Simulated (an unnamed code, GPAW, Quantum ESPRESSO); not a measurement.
# Bands by layer and vacuum level of monolayer H-TaSe2, part 3 of 3

Aim: the bands that angle-resolved photoemission would see on monolayer H-TaSe2, and the vacuum level. The plain 1×1 cell leaves out the charge-density wave that the real sheet forms. Spin–orbit coupling is left out of the bands unless a step names it.

From the literature, measured:
- Band energy, lower non-dispersive band, below Fermi level: 0.9 eV (ARPES; MBE-grown monolayer on bilayer graphene; 10 K; Weak non-dispersive state, seen in the graphene K-point spectrum and overlapping graphene pi bands; charge density wave phase). “Controlling structure and interfacial interaction of monolayer TaSe2 on bilayer graphene”, 2024, pmc:11018566.
- Band energy, second non-dispersive CDW state, below Fermi level: 0.9 eV (ARPES; MBE monolayer on bilayer graphene; Weak non-dispersive feature seen near graphene K point, overlapping graphene pi bands; charge-density-wave phase on a substrate.). “Controlling structure and interfacial interaction of monolayer TaSe2 on bilayer graphene”, 2024, arxiv:2407.19207.

unnamed code, Quantum ESPRESSO 7.5 and GPAW 26.7.0; DFT, LDA, plane-wave PAW, default files, scalar-relativistic (the session's first sound run).

So far, work function, upper face (eV): step 3 (relaxation, LDA) 5.60; step 4 (bands by layer, LDA) 5.60; step 6 (Quantum ESPRESSO: planar potential) 5.61.

**9. GPAW, plane waves**

This step: DFT, LDA, PAW datasets of GPAW, plane waves, scalar-relativistic (GPAW 26.7.0).

GPAW, with its own PAW datasets and plane waves, is a further check on the main run's cell.

run.py

```python
import json
import numpy as np
from ase import Atoms
from ase.parallel import paropen
from gpaw import GPAW, PW, FermiDirac, Mixer, MixerDif, setup_paths

atoms = Atoms(['Se', 'Ta', 'Se'],
              cell=[[3.361257, -0.0, 0.0], [-1.680629, 2.910934, -0.0], [0.0, -0.0, 18.330276]],
              scaled_positions=[[0.333333, 0.666667, 0.59073], [0.666667, 0.333333, 0.500027], [0.333333, 0.666667, 0.409324]],
              pbc=(True, True, True),
              magmoms=[0.0, -0.6, 0.0])
params = dict(mode=PW(420),
              xc='LDA',
              kpts={'size': (12, 12, 1), 'gamma': True},
              occupations=FermiDirac(0.05),
              nbands=-8,
              maxiter=200,
              txt='gs.txt',
              mixer=MixerDif(0.05, 8, 80))
atoms.calc = calc = GPAW(**params)
atoms.get_potential_energy()
ef = calc.get_fermi_level()
nk, ns = len(calc.get_ibz_k_points()), calc.get_number_of_spins()
out = dict(free=atoms.get_potential_energy(force_consistent=True), ef=ef, nel=calc.get_number_of_electrons(), cell=atoms.cell[:], frac=atoms.get_scaled_positions(wrap=False),
           eig=[[calc.get_eigenvalues(k, s) for k in range(nk)] for s in range(ns)], forces=atoms.get_forces(apply_constraint=False), moments=atoms.get_magnetic_moments())
out['v'] = calc.get_electrostatic_potential().mean(axis=(0, 1))
out['site_potential'] = calc.get_atomic_electrostatic_potentials()
dos = calc.dos(shift_fermi_level=False)
e = ef + np.arange(-30, 12, 0.05)
out['e'], out['dos'] = e - ef, dos.raw_dos(e, width=0.15)
kpts = [[0.333333, 0.333333, 0.0], [0.316667, 0.316667, 0.0], [0.3, 0.3, 0.0], [0.283333, 0.283333, 0.0], ..., [0.35, 0.3, 0.0]]  # list cut here
bands = calc.fixed_density(kpts=kpts, symmetry='off', txt='bands.txt', convergence={'bands': -2})
out['band_e'] = [[bands.get_eigenvalues(k, s) for k in range(len(kpts))] for s in range(ns)]
bands.write('bands.gpw', mode='all')
with paropen('out.json', 'w') as f:
    json.dump(out, f, default=lambda a: a.tolist())
```

On the command line:

```sh
$ OMP_NUM_THREADS=1 mpirun -n 8 gpaw python run.py > run.log
```

Hardware: 8 MPI ranks of Arm Neoverse N1, shared host.

Numbers from this step:

```yaml
free_energy: -21.60 eV
fermi_energy: -1.018 eV
site_moments: 0, -0.001, 0 μB
absolute_magnetization: 0 μB
work_function_upper_face: 5.610 eV
work_function_lower_face: 5.610 eV
dos_at_the_fermi_level: 2.559 states/eV/cell
```

A(k,E), total, spin up over k along the path and E. Zero: Fermi level.

Ten even steps from '0' (0.01 eV⁻¹) to '9' (3.29 eV⁻¹), each cell a mean:
```
024441236731013666763100002420
430014442000000011100000000034
000000000000000000000000000000
000000000000000000000000000000
310000000011111000000000000013
234200013444444431000000013432
000344442000000014310112442000
000001234458885311256887200000
000244432453235777764212410000
344312457756765587545544585443
110033133489899511354211123112
322533445530002551002444446533
568643433200000144200000012565
465534232000000014342344444554
421276520000000001468421111024
545424530000000001421344444335
565431024200000143133000011575
000000000244444300002432244200
000000000000100000000023210000
000000000000000000000000000000
000000000000000000000000000000
000000000000000000000000000000
```
Columns: k along the path (Å⁻¹) from 0 to 2.95; rows upwards: E (eV) from -7.7 to 3.07.

Peaks of A(k,E) at the labelled points: for each region the eleven nearest the zero at most, each over 6 % of that point's highest, and the highest may be left out; weight and spread sum the levels within three half widths or 0.3 eV, so near peaks share levels. Peaks of the spectral function, the first 40 of 55 rows:

| point | weight on | E (eV) | A (1/eV) | weight near the peak | rms spread of levels (eV) |
| --- | --- | --- | --- | --- | --- |
| K | total | -4.82 | 9.133 | 4 | 0.065 |
| K | total | -4.76 | 9.159 | 4 | 0.065 |
| K | total | -3.92 | 6.763 | 2 | 0 |
| K | total | -3.3 | 6.857 | 2 | 0 |
| K | total | -2.82 | 6.72 | 2 | 0 |
| K | total | -1.76 | 6.491 | 2 | 0 |
| K | total | 0.72 | 6.376 | 2 | 0 |
| K | total | 2.4 | 6.427 | 2 | 0 |
| K | top | -4.76 | 2.933 | 1.258 | 0.065 |
| K | top | -3.92 | 2.104 | 0.623 | 0 |
| K | top | -3.3 | 1.857 | 0.527 | 0 |
| K | top | -2.82 | 2.764 | 0.841 | 0 |
| K | top | -1.76 | 1.99 | 0.612 | 0 |
| K | top | 0.72 | 0.853 | 0.266 | 0 |
| K | top | 2.4 | 0.35 | 0.105 | 0 |
| K | middle | -4.84 | 0.796 | 0.309 | 0.062 |
| K | middle | -3.92 | 0.975 | 0.286 | 0 |
| K | middle | -3.3 | 1.94 | 0.599 | 0 |
| K | middle | -1.76 | 0.781 | 0.239 | 0 |
| K | middle | 0.72 | 3.687 | 1.161 | 0 |
| K | middle | 2.4 | 3.997 | 1.251 | 0 |
| Γ | total | -5.68 | 6.368 | 2 | 0 |
| Γ | total | -1.86 | 14.68 | 6 | 0.074 |
| Γ | total | -0.7 | 12.89 | 4 | 0 |
| Γ | total | 0.58 | 6.473 | 2 | 0 |
| Γ | top | -5.68 | 1.483 | 0.466 | 0 |
| Γ | top | -1.86 | 2.768 | 1.323 | 0.079 |
| Γ | top | -1.74 | 2.795 | 1.323 | 0.079 |
| Γ | top | -0.7 | 3.36 | 1.044 | 0 |
| Γ | top | 0.58 | 1.612 | 0.497 | 0 |
| Γ | middle | -5.68 | 2.461 | 0.774 | 0 |
| Γ | middle | -1.88 | 5.459 | 1.801 | 0.039 |
| Γ | middle | -0.7 | 1.826 | 0.559 | 0 |
| Γ | middle | 0.58 | 1.315 | 0.407 | 0 |
| M | total | -5.82 | 6.433 | 2 | 0 |
| M | total | -4.56 | 6.512 | 2 | 0 |
| M | total | -3.68 | 6.527 | 2 | 0 |
| M | total | -2.5 | 6.534 | 2 | 0 |
| M | total | -1.6 | 6.562 | 2 | 0 |
| M | total | -0.7 | 7.02 | 2 | 0 |

From the Fermi level. Table of planar mean, electrostatic potential by z:

z (Å), planar mean, electrostatic potential (eV) and a bar from the least value:
```
        0        5.6 ##############################
        1        5.6 ##############################
        2        5.6 ##############################
        3        5.6 ##############################
        4        5.6 ##############################
        5        5.6 ##############################
        6        5.1 #############################
        7       -5.2 #################
        8       -7.9 #############
        9      -18.4 
       10       -5.3 ################
       11      -16.2 ###
       12        4.1 ############################
       13        5.5 ##############################
       14        5.6 ##############################
       15        5.6 ##############################
       16        5.6 ##############################
       17        5.6 ##############################
       18        5.6 ##############################
```

The DOS has structure finer than the step of the table below, so its rows give means over 0.5 eV, whole bins alone (the curve runs from -15.6 to 5.1 eV). Peaks (eV: height): -12.40: 4.58, -3.60: 3.77, -2.80: 3.86, -1.40: 5.49, -0.10: 2.75, 2.70: 2.96, 3.30: 5.09.

Table of DOS by E, zero at the Fermi level; means over each step:

| E (eV) | DOS (states/eV/cell) |
| --- | --- |
| -15.0 | 0 |
| -14.5 | 0.0975 |
| -14.0 | 0.524 |
| -13.5 | 0.678 |
| -13.0 | 1.68 |
| -12.5 | 3.87 |
| -12.0 | 1.15 |
| -11.5 | 1.5e-4 |
| -11.0 | 0 |
| -10.5 | 0 |
| -10.0 | 0 |
| -9.5 | 0 |
| -9.0 | 0 |
| -8.5 | 0 |
| -8.0 | 0 |
| -7.5 | 0 |
| -7.0 | 0 |
| -6.5 | 0 |
| -6.0 | 0.173 |
| -5.5 | 1.30 |
| -5.0 | 2.14 |
| -4.5 | 2.09 |
| -4.0 | 2.38 |
| -3.5 | 2.38 |
| -3.0 | 2.11 |
| -2.5 | 2.64 |
| -2.0 | 1.88 |
| -1.5 | 4.20 |
| -1.0 | 2.22 |
| -0.5 | 1.24 |
| 0.0 | 2.24 |
| 0.5 | 0.979 |
| 1.0 | 0.0330 |
| 1.5 | 0 |
| 2.0 | 0.0130 |
| 2.5 | 1.40 |
| 3.0 | 3.25 |
| 3.5 | 4.18 |
| 4.0 | 2.94 |
| 4.5 | 1.26 |

**10. GPAW with atomic orbitals**

This step: DFT, LDA, PAW datasets of GPAW, numerical atomic orbitals (LCAO), scalar-relativistic (GPAW 26.7.0).

An atomic-orbital basis pays off in large cells; this run shows what it costs in accuracy.

run.py, as its differences from that of step 9:

```diff
@@ -11,3 +11,3 @@
               magmoms=[0.0, -0.6, 0.0])
-params = dict(mode=PW(420),
+params = dict(mode='lcao',
               xc='LDA',
@@ -18,2 +18,4 @@
               txt='gs.txt',
+              basis='dzp',
+              h=0.2,
               mixer=MixerDif(0.05, 8, 80))
@@ -31,3 +33,3 @@
 kpts = [[0.333333, 0.333333, 0.0], [0.316667, 0.316667, 0.0], [0.3, 0.3, 0.0], [0.283333, 0.283333, 0.0], ..., [0.35, 0.3, 0.0]]  # list cut here
-bands = calc.fixed_density(kpts=kpts, symmetry='off', txt='bands.txt', convergence={'bands': -2})
+bands = calc.fixed_density(kpts=kpts, symmetry='off', txt='bands.txt')
 out['band_e'] = [[bands.get_eigenvalues(k, s) for k in range(len(kpts))] for s in range(ns)]
```

Numbers from this step:

```
free energy               : -20.82 eV
Fermi energy              : -1.008 eV
work function, upper face : 5.602 eV
work function, lower face : 5.602 eV
DOS at the Fermi level    : 2.469 states/eV/cell
```

A(k,E), total, spin up over k along the path and E. Zero: Fermi level.

Values in eV⁻¹, 12 rows by 16 columns, each cell a mean:
```
0.99 0.59 0.91 1.07 0.96 0.25 0.13 0.16 0.56 0.85 0.30 0.10 0.07 0.08 0.40 0.99
0.11 0.06 0.07 0.09 0.09 0.09 0.10 0.10 0.08 0.07 0.05 0.04 0.04 0.04 0.05 0.11
0.99 0.62 0.14 0.13 0.50 0.99 1.03 1.02 0.78 0.15 0.07 0.06 0.07 0.17 0.76 0.99
0.09 0.49 1.00 1.09 0.88 0.52 0.66 0.53 0.51 1.02 1.00 1.08 1.22 0.96 0.34 0.09
0.17 0.60 1.04 1.34 1.51 1.88 1.83 1.90 2.18 2.11 1.92 1.53 1.28 0.96 0.30 0.16
1.01 0.63 0.90 1.05 1.80 2.44 2.86 2.77 1.60 1.13 1.29 1.16 0.97 1.31 1.21 1.02
1.50 1.98 1.37 1.52 1.29 0.70 0.15 0.32 1.29 0.96 0.26 0.65 0.94 1.06 1.77 1.55
1.68 1.25 1.79 1.29 0.63 0.07 0.05 0.05 0.23 1.18 1.84 1.27 1.08 1.07 1.12 1.62
1.94 1.67 1.29 1.24 0.60 0.09 0.05 0.06 0.24 0.99 0.91 0.91 1.05 1.06 1.18 1.90
0.28 0.46 0.20 0.08 0.50 0.97 0.96 0.97 0.85 0.19 0.42 0.99 0.92 1.00 0.96 0.31
0.04 0.04 0.03 0.03 0.03 0.06 0.10 0.08 0.04 0.03 0.03 0.09 0.21 0.13 0.06 0.04
0.02 0.02 0.02 0.01 0.01 0.02 0.02 0.02 0.02 0.01 0.02 0.02 0.03 0.03 0.02 0.02
```
Columns: k along the path (Å⁻¹) from 0 to 2.95; rows upwards: E (eV) from -7.7 to 2.86.

Peaks of A(k,E) at the labelled points: for each region the eleven nearest the zero at most, each over 6 % of that point's highest, and the highest may be left out; weight and spread sum the levels within three half widths or 0.3 eV, so near peaks share levels. Peaks of the spectral function, the first 40 of 56 rows:

| point | weight on | E (eV) | A (1/eV) | weight near the peak | rms spread of levels (eV) |
| --- | --- | --- | --- | --- | --- |
| K | total | -4.88 | 8.948 | 4 | 0.068 |
| K | total | -4.78 | 8.948 | 4 | 0.068 |
| K | total | -3.94 | 6.776 | 2 | 0 |
| K | total | -3.36 | 6.822 | 2 | 0 |
| K | total | -2.84 | 6.725 | 2 | 0 |
| K | total | -1.78 | 6.475 | 2 | 0 |
| K | total | 0.72 | 6.357 | 2 | 0 |
| K | total | 2.48 | 6.368 | 2 | 0 |
| K | top | -4.78 | 2.537 | 1.102 | 0.068 |
| K | top | -3.94 | 1.884 | 0.555 | 0 |
| K | top | -3.36 | 1.818 | 0.524 | 0 |
| K | top | -2.84 | 2.538 | 0.768 | 0 |
| K | top | -1.78 | 1.911 | 0.59 | 0 |
| K | top | 0.72 | 0.821 | 0.257 | 0 |
| K | top | 2.5 | 0.281 | 0.084 | 0 |
| K | middle | -4.9 | 0.997 | 0.393 | 0.065 |
| K | middle | -3.94 | 1.149 | 0.337 | 0 |
| K | middle | -3.36 | 2.073 | 0.64 | 0 |
| K | middle | -1.78 | 0.944 | 0.29 | 0 |
| K | middle | 0.72 | 3.851 | 1.216 | 0 |
| K | middle | 2.48 | 4.131 | 1.303 | 0 |
| Γ | total | -5.72 | 6.388 | 2 | 0 |
| Γ | total | -1.92 | 13.72 | 6 | 0.117 |
| Γ | total | -1.68 | 8.33 | 6 | 0.117 |
| Γ | total | -0.7 | 12.84 | 4 | 0 |
| Γ | total | 0.68 | 6.433 | 2 | 0 |
| Γ | top | -5.72 | 1.481 | 0.464 | 0 |
| Γ | top | -1.92 | 2.139 | 1.209 | 0.124 |
| Γ | top | -1.68 | 2.316 | 1.209 | 0.124 |
| Γ | top | -0.7 | 2.962 | 0.924 | 0 |
| Γ | top | 0.68 | 1.372 | 0.425 | 0 |
| Γ | middle | -5.72 | 2.614 | 0.819 | 0 |
| Γ | middle | -1.92 | 5.825 | 1.947 | 0.064 |
| Γ | middle | -0.7 | 2.24 | 0.692 | 0 |
| Γ | middle | 0.68 | 1.415 | 0.44 | 0 |
| M | total | -5.86 | 6.433 | 2 | 0 |
| M | total | -4.58 | 6.511 | 2 | 0 |
| M | total | -3.72 | 6.529 | 2 | 0 |
| M | total | -2.54 | 6.527 | 2 | 0 |
| M | total | -1.6 | 6.571 | 2 | 0 |

From the Fermi level. Table of planar mean, electrostatic potential by z:

| z (Å) | planar mean, electrostatic potential (eV) |
| --- | --- |
| 0.0 | 5.60 |
| 0.5 | 5.60 |
| 1.0 | 5.60 |
| 1.5 | 5.60 |
| 2.0 | 5.60 |
| 2.5 | 5.60 |
| 3.0 | 5.60 |
| 3.5 | 5.60 |
| 4.0 | 5.60 |
| 4.5 | 5.60 |
| 5.0 | 5.59 |
| 5.5 | 5.53 |
| 6.0 | 5.13 |
| 6.5 | 3.13 |
| 7.0 | -5.12 |
| 7.5 | -18.9 |
| 8.0 | -7.96 |
| 8.5 | -7.33 |
| 9.0 | -18.5 |
| 9.5 | -14.9 |
| 10.0 | -5.51 |
| 10.5 | -12.3 |
| 11.0 | -16.1 |
| 11.5 | -1.12 |
| 12.0 | 4.15 |
| 12.5 | 5.34 |
| 13.0 | 5.56 |
| 13.5 | 5.60 |
| 14.0 | 5.60 |
| 14.5 | 5.60 |
| 15.0 | 5.60 |
| 15.5 | 5.60 |
| 16.0 | 5.60 |
| 16.5 | 5.60 |
| 17.0 | 5.60 |
| 17.5 | 5.60 |
| 18.0 | 5.60 |

The DOS has structure finer than the step of the table below, so its rows give means over 0.5 eV, whole bins alone (the curve runs from -15.7 to 7.75 eV). Peaks (eV: height): -12.45: 4.55, -4.85: 2.64, -3.65: 3.80, -2.85: 3.69, -1.45: 5.50, 3.35: 5.35, 5.25: 2.85.

The DOS by E, zero at the Fermi level; means over each step:

| E (eV) | DOS (states/eV/cell) |
| --- | --- |
| -15.0 | 0 |
| -14.5 | 0.153 |
| -14.0 | 0.557 |
| -13.5 | 0.717 |
| -13.0 | 1.89 |
| -12.5 | 4.00 |
| -12.0 | 0.684 |
| -11.5 | 0 |
| -11.0 | 0 |
| -10.5 | 0 |
| -10.0 | 0 |
| -9.5 | 0 |
| -9.0 | 0 |
| -8.5 | 0 |
| -8.0 | 0 |
| -7.5 | 0 |
| -7.0 | 0 |
| -6.5 | 0 |
| -6.0 | 0.234 |
| -5.5 | 1.40 |
| -5.0 | 2.19 |
| -4.5 | 1.95 |
| -4.0 | 2.54 |
| -3.5 | 2.19 |
| -3.0 | 2.26 |
| -2.5 | 2.55 |
| -2.0 | 1.85 |
| -1.5 | 4.25 |
| -1.0 | 2.12 |
| -0.5 | 1.22 |
| 0.0 | 2.21 |
| 0.5 | 0.991 |
| 1.0 | 0.0438 |
| 1.5 | 0 |
| 2.0 | 0.00210 |
| 2.5 | 1.00 |
| 3.0 | 2.88 |
| 3.5 | 4.37 |
| 4.0 | 2.92 |
| 4.5 | 1.58 |
| 5.0 | 1.81 |
| 5.5 | 1.93 |
| 6.0 | 0.500 |
| 6.5 | 1.36 |
| 7.0 | 0.894 |
| 7.5 | 0.952 |

**11. One cell, several programs**

Same cell, functional and SCF mesh; potentials, basis and cutoffs are each program's own. Levels count from each run's own zero. The LCAO run uses a double-zeta polarised basis, which isn't converged: its levels can miss those of plane waves by tenths of an eV or more, filled ones included.

| quantity | unnamed code | QE | GPAW | GPAW LCAO |
| --- | --- | --- | --- | --- |
| work function, upper face (eV) | 5.60 | 5.61 | 5.61 | 5.60 |
| level at K (eV) | -1.77 | -1.77 | -1.76 | -1.77 |
| level at K (eV) | -1.77 | -1.77 | -1.76 | -1.77 |
| level at K (eV) | 0.71 | 0.71 | 0.71 | 0.73 |
| level at K (eV) | 0.71 | 0.71 | 0.71 | 0.73 |
| level at Γ (eV) | -0.70 | -0.70 | -0.71 | -0.71 |
| level at Γ (eV) | -0.70 | -0.70 | -0.71 | -0.71 |
| level at Γ (eV) | 0.57 | 0.57 | 0.57 | 0.67 |
| level at Γ (eV) | 0.57 | 0.57 | 0.57 | 0.67 |
| level at M (eV) | -0.70 | -0.70 | -0.70 | -0.71 |
| level at M (eV) | -0.70 | -0.70 | -0.70 | -0.71 |
| level at M (eV) | -0.38 | -0.38 | -0.37 | -0.38 |
| level at M (eV) | -0.38 | -0.38 | -0.37 | -0.38 |

**12. Results**

| Quantity | Value |
| --- | --- |
| work function | 5.60 eV |

In words: The Fermi level of monolayer H-TaSe2 lies 5.60 eV below the vacuum. At 21.2 eV the valence spectrum has its highest listed peaks within 10.8 eV at 0.2 eV (Ta 5d), 1.4 eV (Se 4p), 2.7 eV (Se 4p), 3.7 eV (Se 4p) and 4.7 eV (Se 4p). At 1486.7 eV the valence spectrum has its highest listed peaks within 13 eV at 1.4 eV (Se 4p), 2.7 eV (Se 4p), 3.7 eV (Se 4p), 4.7 eV (Se 4p) and 12.4 eV (Se 4s). The shell named is the one with most of the intensity, cross sections included, not always the one with most states there. In the main run, from 1486.7 eV towards hard X-rays the Se 4s share grows by 18 points, as its cross section falls more slowly with photon energy than those of the shells it gains on. The plane-wave programs agree on the work function, upper face to 0.01 eV. Over the 12 levels in this table, those of QE differ from the unnamed code's by 0.003 eV on average and 0.006 eV at most, matching each to the nearest level within 0.3 eV. Over the 12 levels in this table, those of GPAW differ from the unnamed code's by 0.005 eV on average and 0.012 eV at most, matching each to the nearest level within 0.3 eV. Over the 12 levels in this table, those of GPAW LCAO differ from the unnamed code's by 0.023 eV on average and 0.099 eV at most, matching each to the nearest level within 0.3 eV. No difference from the measured values is worked out, since they weren't matched one to one with these outputs. This material forms a charge-density wave below an ordering temperature, which the 1×1 cell can't hold. Small or evenly spaced maxima in the DOS and spectra can be ripples of the k-mesh. Spin–orbit coupling is left out, which matters for the heavy atoms here.

[Logs are printed without paths, hosts, clocks, repeated set-up lines and the standing remarks that a program may print on its own settings, such as how far it seeks lower states.]

[Hosts, paths, dates, database ids (printed as entryN), source tags and the programs' standing remarks are cut or masked in the printed files.]

[Maps of the electrostatic potential energy from the unnamed code leave out the sawtooth potential of an applied field or a dipole correction, so their vacuum need not be flat; work functions include it.]
